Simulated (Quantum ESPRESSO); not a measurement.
# NaF: electronic free energy of the static lattice less the lowest against volume, fitted and tested on a withheld row

System: NaF, 1 Na and 1 F in the cell, space group Fm-3m. From the study “Grüneisen parameters and expansion of NaF (Fm-3m)”.

Method: DFT PBE, scalar-relativistic, plane waves, GBRV ultrasoft pseudopotentials (Quantum ESPRESSO 7.5). Settings shared by all rows: cutoff 45 Ry, 8×8×8 k-mesh, fixed occupations, SCF threshold 1.00e-12 Ry. The q-mesh is coarse, and the expansion can converge slowly with it.

Each row is one run; the cell is scaled evenly and the fractional positions agree within 0.0002.

Computed values, one withheld (times on 4 MPI ranks of Intel Xeon Platinum 8259CL at 2.50GHz (Skylake/Cascade Lake), shared host):

```
volume (Å³/atom)  electronic free energy of the static lattice less the lowest (meV/atom)   time
          12.703                                                                        ?  3.2 s
            12.9                                                                    0.527  3.4 s
          13.096                                                                    0.000  3.3 s
          13.292                                                                    0.299  3.2 s
          13.489                                                                    1.358  3.2 s
          13.751                                                                    3.854  3.4 s
```

**Question.** What electronic free energy of the static lattice less the lowest should the row at volume = 12.703 Å³/atom hold? Fit a suitable law to the other rows.

**Law.** Energy against volume follows the Birch–Murnaghan form, which is a polynomial in the Eulerian strain: second order (which fixes B′ at 4), a parabola in t = (V/13.292)^(−2/3) − 1. In symbols, E = c0 + c1 t + c2 t², with electronic free energy of the static lattice less the lowest in meV/atom.

**Fit.** Least squares on 5 rows gives c0 = 0.29777, c1 = -69.3854 and c2 = 4002.38.

```
volume (Å³/atom)           t  computed     fit  computed − fit
            12.9    0.020157     0.527  0.5254          0.0016
          13.096   0.0099529     0.000  0.0037         -0.0037
          13.292           0     0.299  0.2978          0.0012
          13.489  -0.0097602     1.358  1.3563          0.0017
          13.751   -0.022379     3.854  3.8549         -0.0009
```

The slope vanishes at t = 0.008668, so the minimum lies at V = 13.292 × (1 + t)^(−3/2) = 13.12 Å³/atom. There B = V d²E/dV² = (4/9)(1 + t)² (d²E/dt²) / V = 44.2 GPa.

**Prediction.** At volume = 12.703 Å³/atom, t = 0.030677, so the law predicts 1.9358 meV/atom. The computed value is 1.971 meV/atom, 0.0352 above the prediction. The row lies beyond the fitted rows, so this is an extrapolation. The miss is 17 times the rms residual of the fit, 0.0021.

[Logs are printed without paths, hosts, clocks, repeated set-up lines and the standing remarks that a program may print on its own settings, such as how far it seeks lower states.]

[Hosts, paths, dates, database ids (printed as entryN), source tags and the programs' standing remarks are cut or masked in the printed files.]

[A step with changed settings may run another functional than the one named; its input shows which.]
